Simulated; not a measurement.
**AlAs (F-43m): the G0W0 gap against the k mesh**

Wanted: mesh convergence of the gap correction in AlAs (F-43m).

Program: an electronic-structure code. Level of theory: G0W0 on PBE, plane waves, PAW; PAW set soft_1. Results are calculated unless marked as measured.

## 1. Starting point

The structure is cubic, space group F-43m (No. 216). The conventional cell has a = 5.661 Å, b = 5.661 Å, c = 5.661 Å, α = 90.00°, β = 90.00°, γ = 90.00°. Al has 4 As at 2.45 Å nearest. Nearest to As lie 4 Al at 2.45 Å. Farther neighbours are not listed.

The cell and positions come from the Crystallography Open Database and are kept as given unless a step says otherwise.

## 2. The 4×4×4 mesh

G0W0 replaces the xc potential by the self-energy, built once from these orbitals. Only a window of levels is corrected, while the sums run over the empty bands that the input names. This step takes PAW set soft_1 files.

input.yaml

```yaml
crystal:
  lattice:
    - [0.0, 2.8304, 2.8304]
    - [2.8304, 0.0, 2.8304]
    - [2.8304, 2.8304, 0.0]
  atoms:
    - { symbol: Al, position: [0.0, 0.0, 0.0] }
    - { symbol: As, position: [0.25, 0.25, 0.25] }
kpoints:
  mp_grid: { grid: [4, 4, 4] }
hamiltonian:
  xc: pbe
  pseudopotentials: { kind: paw, paw: { folder: soft_1 } }
scf:
  occupations: { method: fixed }
gw:
  n_empty_bands: 102
  ecut_chi: 100
  qp_bands: [v2, c2]
  qp_kpoints: band_edges
  screening: { model: contour_deformation }
```

Command:

```sh
$ dft run input.yaml --threads 3 --pin off --max-ram 92160MiB --backend cuda --events-out ev --progress --plain --runs-dir out --devices 1 --max-vram 13GiB
```

Numbers of over 12 decimals in the logs are rounded to 6 here.

The log of the run:

```text
GPUs: using 1 of 1 available (devices: 1).
Engine: dft, x86_64-unknown-linux-gnu
Pseudopotentials: kind: paw
Pseudopotential: Al, paw, valence charge 3, recommended cutoff 420 eV (normal), soft_1/Al.paw
Pseudopotential: As, paw, valence charge 15, recommended cutoff 420 eV (normal), soft_1/As.paw
Functional definition: PBE
  parameter kappa = 0.804
  parameter beta = 0.066725
  exchange = pbe_x(kappa = kappa, mu = beta*pi^2/3)
  correlation = pbe_c(beta = beta)
device memory: the entry about to start is reckoned to put 0.8 GiB on a device that reports 44.5 GiB free (of which the cap on the GPU budget leaves the run 13.0 GiB)
GPU FFT provider: cuFFT
GPU libraries: cuBLAS 13.8.2, cuFFT 12.4.0, cuSOLVER 12.3.4
Crystal: 2 atoms, lattice volume = 45.350 Å³
Basis set: ecut = 420 eV, 893 PW (Γ)
Bands: 13, of which v1, the nominal top of the filled ones, is band 9 counted from 1 (8 counted from 0)
Symmetry: 24 space group operations
Space group: F-43m (ITA 216), of the structure as read, at distance tolerance 3.6e-5 Å
k-points: 8 of 64 (time reversal used)
Non-local potential: Al, projectors of the file, l = 0: 2, l = 1: 2, l = 2: 1
Non-local potential: As, projectors of the file, l = 0: 2, l = 1: 2, l = 2: 3, l = 3: 1
PAW form: soft (Blöchl's): semilocal exchange-correlation on the pseudo side does not see the compensation charge
PAW one-centre angular grid: Al, 110 points (default); XC on 64 Gauss nodes
PAW one-centre angular grid: As, 590 points (default); XC on 64 Gauss nodes
Initial density: superposition of atomic densities (chi_scale 0.1, normalization cell, long waves kept (reshape's long-wave potential 0.00 eV rms))
Initial wavefunctions: pseudopotential atomic-orbital guess
GPU buffer pool allocated for 19683 grid points (all kernels)
GPU transforms: local potential and band sums: pruned to the plane-wave sphere, on 25×27×27
Functional: x = pbe(κ = 0.804, μ = 0.219515), c = pbe(β = 0.066725)
SCF iter   1: F=—  HF=-5394.641825 eV  |F-HF|=—  |Δ(HF+E_count)|=         —  Δρ=3.79e-2  dr2=7.48e-1  ethr=3.10e-3  ⟨swp⟩=4.4  Hψ=530  notcnv=0  defer=12
preconditioner: auto → none  [insulator: Δε(μ)=1.808 eV  Ē_g=10.031 eV  n_scr=14 (ndim 8)  ℏωp=15.6 eV  f_vac=0.000  ε∞_Penn≈3.4]
SCF iter   2: F=—  HF=-5394.506983 eV  |F-HF|=—  |Δ(HF+E_count)|=   1.35e-1  Δρ=1.74e-2  dr2=1.03e-1  ethr=3.10e-3  ⟨swp⟩=2.1  Hψ=198  notcnv=0  defer=9
SCF iter   3: F=—  HF=-5394.497754 eV  |F-HF|=—  |Δ(HF+E_count)|=   9.23e-3  Δρ=4.40e-3  dr2=9.99e-3  ethr=5.72e-4  ⟨swp⟩=3.0  Hψ=198  notcnv=0  defer=10
SCF iter   4: F=—  HF=-5394.495044 eV  |F-HF|=—  |Δ(HF+E_count)|=   2.71e-3  Δρ=8.69e-4  dr2=1.81e-4  ethr=5.55e-5  ⟨swp⟩=2.1  Hψ=197  notcnv=0  defer=12
SCF iter   5: F=—  HF=-5394.495109 eV  |F-HF|=—  |Δ(HF+E_count)|=   6.53e-5  Δρ=2.09e-4  dr2=8.05e-6  ethr=1.01e-6  ⟨swp⟩=2.1  Hψ=149  notcnv=0  defer=12
SCF iter   6: F=—  HF=-5394.495118 eV  |F-HF|=—  |Δ(HF+E_count)|=   8.20e-6  Δρ=2.47e-5  dr2=1.45e-7  ethr=4.47e-8  ⟨swp⟩=2.4  Hψ=139  notcnv=0
SCF iter   7: F=-5394.495118 eV  HF=-5394.495118 eV  |F-HF|=1.27e-9  |Δ(HF+E_count)|=   2.49e-7  Δρ=1.66e-6  dr2=1.59e-9  ethr=5.56e-10  ⟨swp⟩=4.6  Hψ=473  notcnv=0
SCF 1 converged in 7 iterations: F = -5394.495118 eV  dr2 = 1.59e-9
[...]
device memory: the entry about to start is reckoned to put 1.3 GiB on a device that reports 44.9 GiB free (of which the cap on the GPU budget leaves the run 13.0 GiB)
NSCF: frozen V_eff on 8 k-points
[...]
device memory: the entry about to start is reckoned to put 2.0 GiB on a device that reports 44.0 GiB free (of which the cap on the GPU budget leaves the run 13.0 GiB)
NSCF: frozen V_eff on 8 k-points
G₀W₀ screening: q 1/8
[... further progress lines ...]
device memory: the entry about to start is reckoned to put 0.3 GiB on a device that reports 45.4 GiB free (of which the cap on the GPU budget leaves the run 13.0 GiB)
NSCF: frozen V_eff on 1 k-points
SCF converged after 7 iterations
Free energy (F): -5394.495118 eV
Harris-Foulkes:  -5394.495118 eV  (|F-HF|=1.27e-9)
Internal energy: -5394.495118 eV  (E = F + TS)
E sigma→0 (E₀):  -5394.495118 eV
Fermi energy:    6.149239 eV
--- Per-component energies (eV) ---
  E_band       = -269.766498
  E_kinetic    = 121.427768
  E_local      = -2381.198631  (includes V_loc(G=0)·N_el)
  E_nonlocal   = -383.223455
  E_hartree    = 1296.310002
  E_xc         = -108.461595
  E_vxc        = -103.407073  (∫ρ·V_xc dr)
  E_paw        = -2483.013144  (= ΣΔE_a)
  E_vpaw       = -115.983507  (= ΣTr[D̂ρ^β])
  E_aug_tail   = -0.000005  (compensation charges beyond the density's cutoff)
  E_ewald      = -1456.336059
  E_smearing   = -0.000000  (= −TS)
  E_closure    = 0.000000  (closes the sum)
  Σ components = -5394.495118   (vs F -5394.495118, Δ=0.00e0)
--- Band table (eV; the first three rows and the last of 8) ---
  k-point 0: bands = [... 5 lower, -5.7126, 6.1492, 6.1492, 6.1492, 8.1991, 10.4253, 10.4253, 10.4253]
  k-point 1: bands = [... 5 lower, -5.1349, 2.7612, 5.6700, 5.6700, 8.7571, 11.0479, 11.0479, 12.5997]
  k-point 2: bands = [... 5 lower, -4.2908, 0.5743, 5.3241, 5.3241, 8.2823, 10.8145, 10.8145, 13.8912]
  k-point 7: bands = [... 5 lower, -3.7075, 1.0546, 2.9705, 3.3229, 10.4642, 11.7859, 11.8398, 12.1983]
--- G₀W₀: contour deformation, 7 samples at zero and on the imaginary axis and 2 off it, 64 q-points, 102 empty bands' worth ---
  eigenvalues of the whole cell's RPA ε∞ on this k-mesh (on a slab, of 1 + 4πα/V) = 14.3297, 14.3297, 14.3297; static W/v taken at q = 0 is 0.069785
  bands read: the sum over 111 bands ends inside a degenerate multiplet in 3 slots, whose members it reads at an even weight; the widest, k=0: bands 110 to 112 (counted from 1) at 2/3 each
  gw.qp_kpoints: band_edges: 6 of 8 stored k-points solved, in 1 pass; an edge of the gap read off the rows below is read off those points alone
    valence top: of the k-points left out ik 5 came nearest to being solved in a further pass, in band 9 (counted from 1, as in the quasiparticle table): it holds the edge there only if its correction is more favourable than any solved in that band by at least 0.899 eV; those differ by 0.111 eV
    conduction bottom: of the k-points left out ik 5 came nearest to being solved in a further pass, in band 10 (counted from 1, as in the quasiparticle table): it holds the edge there only if its correction is more favourable than any solved in that band by at least 1.966 eV; those differ by 0.429 eV
    ik  band        ε_KS         Σx   Σc(E_QP)       V_xc       Z   E_QP_lin       E_QP  E_QP is
     0     8      6.1492   -15.9820     1.4805   -13.9400  0.7700     5.5839     5.5877  root
     0     9      6.1492   -15.9820     1.4805   -13.9400  0.7700     5.5839     5.5877  root
     0    10      8.1991    -9.3900    -4.0594   -13.8754  0.7804     8.6274     8.6252  root
     0    11     10.4253    -6.5894    -4.3781   -11.1964  0.7637    10.6551    10.6542  root
     1     8      5.6700   -15.8098     1.5921   -13.6355  0.7663     5.0834     5.0878  root
     1     9      5.6700   -15.8098     1.5921   -13.6355  0.7663     5.0834     5.0878  root
     1    10      8.7571    -7.8597    -4.0576   -12.2037  0.7778     9.0445     9.0434  root
     1    11     11.0479    -6.3397    -4.5501   -11.1055  0.7554    11.2644    11.2636  root
     2     8      5.3241   -15.8576     1.7370   -13.5153  0.7628     4.7136     4.7187  root
     2     9      5.3241   -15.8576     1.7370   -13.5153  0.7628     4.7136     4.7187  root
     2    10      8.2823    -7.8269    -3.9229   -12.0055  0.7810     8.5387     8.5379  root
     2    11     10.8145    -5.7310    -4.4495   -10.3524  0.7632    10.9871    10.9865  root
     3     8      4.8054   -15.4270     1.8400   -12.9588  0.7584     4.1711     4.1773  root
     3     9      4.8054   -15.4270     1.8400   -12.9588  0.7584     4.1711     4.1773  root
[...]
4    11     11.3108    -6.8044    -4.4950   -11.4781  0.7569    11.4899    11.4895  root
     6     8      3.9746   -15.4786     2.1964   -12.6101  0.7472     3.2936     3.3025  root
     6     9      3.9746   -15.4786     2.1964   -12.6101  0.7472     3.2936     3.3025  root
     6    10      7.5705    -5.3767    -3.7330    -9.1070  0.7883     7.5678     7.5678  root
     6    11      8.4336    -6.3917    -3.8033   -10.2951  0.7851     8.5338     8.5337  root
```

The job ended after 8 s (1 × NVIDIA H100 80GB HBM3 (shared by 6 runs) with 3 threads of AMD EPYC 7R13 (Zen 3), shared host; peak memory 1 GiB).

Numbers from this step:

```yaml
bands_summed: 111
rpa_eps_infinity_on_this_mesh_eigenvalues: 14.33, 14.33, 14.33
plane_waves_in_the_screening_matrix: 113
q_points_in_the_mesh: 64
g0w0_gap_on_the_mesh: 1.980 eV
k_of_the_valence_top: 0, 0, 0
k_of_the_conduction_bottom: 0, -0.5, -0.5
starting_gap_on_the_mesh: 1.421 eV
z_at_the_valence_top: 0.7700
z_at_the_conduction_bottom: 0.7883
least_direct_g0w0_gap_on_the_computed_points: 3.037 eV
```

The gap on the mesh goes from 1.42 eV to 1.98 eV, a correction of +0.56 eV. Between the two edge states, bare exchange in place of the xc potential would open the gap by 5.77 eV, and correlation takes back 5.21 eV.

## 3. The 6×6×6 mesh

A second mesh at equal bands and cutoff isolates the sampling error.

Edit input.yaml of step 2 so:

```diff
@@ -9,3 +9,3 @@
 kpoints:
-  mp_grid: { grid: [4, 4, 4] }
+  mp_grid: { grid: [6, 6, 6] }
 hamiltonian:
```

The log of the run:

```text
GPUs: using 1 of 1 available (devices: 1).
[...]
GPU FFT provider: cuFFT
GPU libraries: cuBLAS 13.8.2, cuFFT 12.4.0, cuSOLVER 12.3.4
Crystal: 2 atoms, lattice volume = 45.350 Å³
Basis set: ecut = 420 eV, 893 PW (Γ)
Bands: 13, of which v1, the nominal top of the filled ones, is band 9 counted from 1 (8 counted from 0)
Symmetry: 24 space group operations
[...]
k-points: 16 of 216 (time reversal used)
[...]
GPU buffer pool allocated for 19683 grid points (all kernels)
[...]
SCF iter   1: F=—  HF=-5394.730708 eV  |F-HF|=—  |Δ(HF+E_count)|=         —  Δρ=3.67e-2  dr2=6.87e-1  ethr=3.10e-3  ⟨swp⟩=4.0  Hψ=1075  notcnv=0  defer=24
[...]
SCF iter   7: F=-5394.599630 eV  HF=-5394.599630 eV  |F-HF|=4.75e-10  |Δ(HF+E_count)|=   1.85e-7  Δρ=1.63e-6  dr2=1.32e-9  ethr=5.56e-10  ⟨swp⟩=4.6  Hψ=893  notcnv=0
SCF 1 converged in 7 iterations: F = -5394.599630 eV  dr2 = 1.32e-9
[...]
0     8      6.1150   -15.7604     1.2617   -13.9383  0.7703     5.5510     5.5545  root
     0     9      6.1150   -15.7604     1.2617   -13.9383  0.7703     5.5510     5.5545  root
     0    10      8.1705    -9.6608    -3.7830   -13.8774  0.7832     8.6061     8.6040  root
     0    11     10.4150    -6.6754    -4.2802   -11.2063  0.7642    10.6667    10.6657  root
     1     8      5.8533   -15.6525     1.3309   -13.7492  0.7680     5.2771     5.2810  root
     1     9      5.8533   -15.6525     1.3309   -13.7492  0.7680     5.2771     5.2810  root
     1    10      8.9453    -8.5108    -3.8966   -12.7489  0.7780     9.2883     9.2868  root
     1    11     10.8499    -6.6583    -4.4215   -11.3340  0.7580    11.1053    11.1041  root
[...]
12     8      3.9487   -15.3626     2.0720   -12.6169  0.7459     3.2665     3.2750  root
    12     9      3.9487   -15.3626     2.0720   -12.6169  0.7459     3.2665     3.2750  root
    12    10      7.5569    -5.5225    -3.5796    -9.1299  0.7895     7.5848     7.5848  root
    12    11      8.4168    -6.5275    -3.6609   -10.3137  0.7861     8.5422     8.5420  root
[key lines of the parts left out:]
SCF converged after 7 iterations
Free energy (F): -5394.599630 eV
Fermi energy:    6.114961 eV
```

It took 17 s on 1 × NVIDIA H100 80GB HBM3 (shared by 6 runs) with 3 threads; peak memory 1.1 GiB.

Numbers from this step:

```
bands summed                                 : 111
RPA ε∞ on this mesh (eigenvalues)            : 10.13, 10.13, 10.13
plane waves in the screening matrix          : 113
q-points in the mesh                         : 216
G0W0 gap on the mesh                         : 2.030 eV
k of the valence top                         : 0, 0, 0
k of the conduction bottom                   : 0, -0.5, -0.5
starting gap on the mesh                     : 1.442 eV
Z at the valence top                         : 0.7703
Z at the conduction bottom                   : 0.7895
least direct G0W0 gap on the computed points : 3.049 eV
```

Against the run with 4×4×4 mesh, 102 empty bands, screening to 100 eV, PAW set soft_1 files, the gap moves by +0.05 eV, while the start moved by +0.02 eV.

## 4. The 8×8×8 mesh

Edit input.yaml of step 3 so:

```diff
@@ -9,3 +9,3 @@
 kpoints:
-  mp_grid: { grid: [6, 6, 6] }
+  mp_grid: { grid: [8, 8, 8] }
 hamiltonian:
```

The log of the run:

```text
GPUs: using 1 of 1 available (devices: 1).
[...]
GPU FFT provider: cuFFT
GPU libraries: cuBLAS 13.8.2, cuFFT 12.4.0, cuSOLVER 12.3.4
Crystal: 2 atoms, lattice volume = 45.350 Å³
Basis set: ecut = 420 eV, 893 PW (Γ)
Bands: 13, of which v1, the nominal top of the filled ones, is band 9 counted from 1 (8 counted from 0)
Symmetry: 24 space group operations
[...]
k-points: 29 of 512 (time reversal used)
[...]
1    11     10.6947    -6.7146    -4.3477   -11.3223  0.7605    10.9558    10.9546  root
[...]
28     8      2.9419   -14.8128     2.4590   -11.6616  0.7253     2.2364     2.2497  root
    28     9      3.2974   -14.5279     2.1922   -11.6616  0.7361     2.6125     2.6234  root
    28    10     10.4384    -6.1764    -4.1400   -10.4006  0.7674    10.5227    10.5225  root
    28    11     11.7611    -7.8427    -4.7397   -12.9320  0.7391    12.1134    12.1107  root
[key lines of the parts left out:]
SCF converged after 7 iterations
Free energy (F): -5394.610024 eV
Fermi energy:    6.109804 eV
```

Wall time 47 s (1 × NVIDIA H100 80GB HBM3 (shared by 6 runs) with 3 threads); peak memory 1.2 GiB; 67 s of CPU time.

This step gave:

| Item | Value |
| --- | --- |
| bands summed | 111 |
| RPA ε∞ on this mesh (eigenvalues) | 9.036, 9.036, 9.036 |
| plane waves in the screening matrix | 113 |
| G0W0 gap on the mesh | 2.041 eV |
| k of the valence top | 0, 0, 0 |
| k of the conduction bottom | 0, -0.5, -0.5 |
| starting gap on the mesh | 1.445 eV |
| least direct G0W0 gap on the computed points | 3.052 eV |

Against the run with 6×6×6 mesh, 102 empty bands, screening to 100 eV, PAW set soft_1 files, the gap moves by +0.011 eV.

## 5. The 10×10×10 mesh

Edit input.yaml of step 4 so:

```diff
@@ -9,3 +9,3 @@
 kpoints:
-  mp_grid: { grid: [8, 8, 8] }
+  mp_grid: { grid: [10, 10, 10] }
 hamiltonian:
```

The log of the run:

```text
GPUs: using 1 of 1 available (devices: 1).
[...]
GPU FFT provider: cuFFT
GPU libraries: cuBLAS 13.8.2, cuFFT 12.4.0, cuSOLVER 12.3.4
Crystal: 2 atoms, lattice volume = 45.350 Å³
Basis set: ecut = 420 eV, 893 PW (Γ)
Bands: 13, of which v1, the nominal top of the filled ones, is band 9 counted from 1 (8 counted from 0)
Symmetry: 24 space group operations
[...]
k-points: 47 of 1000 (time reversal used)
[...]
1    11     10.6044    -6.7254    -4.3088   -11.2945  0.7620    10.8658    10.8647  root
[...]
34     8      3.8423   -15.0980     1.9735   -12.4865  0.7449     3.1963     3.2044  root
    34     9      4.8237   -15.3023     1.6318   -13.0397  0.7588     4.1871     4.1928  root
    34    10      9.5279    -7.7148    -3.9646   -11.9420  0.7747     9.7913     9.7904  root
    34    11     10.3371    -5.7264    -4.1762   -10.0428  0.7718    10.4775    10.4772  root
[key lines of the parts left out:]
SCF converged after 7 iterations
Free energy (F): -5394.611387 eV
Fermi energy:    6.108899 eV
```

The job ended after 2.3 min (1 × NVIDIA H100 80GB HBM3 (shared by 6 runs) with 3 threads; peak memory 1.3 GiB; 3.7 min of CPU time).

This step gave:

```yaml
bands_summed: 111
rpa_eps_infinity_on_this_mesh_eigenvalues: 8.718, 8.718, 8.718
plane_waves_in_the_screening_matrix: 113
g0w0_gap_on_the_mesh: 2.044 eV
k_of_the_valence_top: 0, 0, 0
k_of_the_conduction_bottom: 0, -0.5, -0.5
starting_gap_on_the_mesh: 1.446 eV
least_direct_g0w0_gap_on_the_computed_points: 3.051 eV
```

Against the run with 8×8×8 mesh, 102 empty bands, screening to 100 eV, PAW set soft_1 files, the gap moves by +0.003 eV.

## 6. The meshes together

Times are wall times on 1 × NVIDIA H100 80GB HBM3 (shared by 6 runs) with 3 threads of AMD EPYC 7R13 (Zen 3), shared host, good to a factor of about two.

| mesh | points | irreducible | start (eV) | G0W0 (eV) | shift (eV) | RPA ε∞ (mean) | time |
| --- | --- | --- | --- | --- | --- | --- | --- |
| 4×4×4 | 64 | 8 | 1.421 | 1.980 | +0.559 | 14.33 | 8 s |
| 6×6×6 | 216 | 16 | 1.442 | 2.030 | +0.588 | 10.13 | 17 s |
| 8×8×8 | 512 | 29 | 1.445 | 2.041 | +0.596 | 9.04 | 47 s |
| 10×10×10 | 1000 | 47 | 1.446 | 2.044 | +0.598 | 8.72 | 2.3 min |

## 7. What came out

| Quantity | Value |
| --- | --- |
| 4×4×4 | 1.980 eV (shift +0.559) |
| 6×6×6 | 2.030 eV (shift +0.588) |
| 8×8×8 | 2.041 eV (shift +0.596) |
| 10×10×10 | 2.044 eV (shift +0.598) |
| settings | PBE start, 102 empty bands, 100 eV |

What this shows: The shift is +0.56 eV on 4×4×4 and +0.60 eV on 10×10×10; the last step moves it by +0.002 eV. The RPA ε∞ (mean) ranges from 8.72 to 14.33 and ends at 8.72; the coarsest mesh overstates it. From 64 to 1000 points the time grows 17-fold. Bands and cutoff are modest here, so the values stand off the basis limit. The many-body steps are scalar-relativistic: spin-orbit coupling is not in them.

[Paths, hosts, dates, memory and timing lines, banners, echoed tables and standing remarks are left out of the program output.]

[Logs are printed without paths, hosts, clocks, repeated set-up lines and the standing remarks that a program may print on its own settings, such as how far it seeks lower states.]

[Runs of the session that timed out or met a known fault of the program may be left out.]

[Cells called generated may have been cut or substituted from an entry of the Crystallography Open Database or the Materials Project.]

[Hosts, paths, dates, database ids (printed as entryN), source tags and the programs' standing remarks are cut or masked in the printed files.]
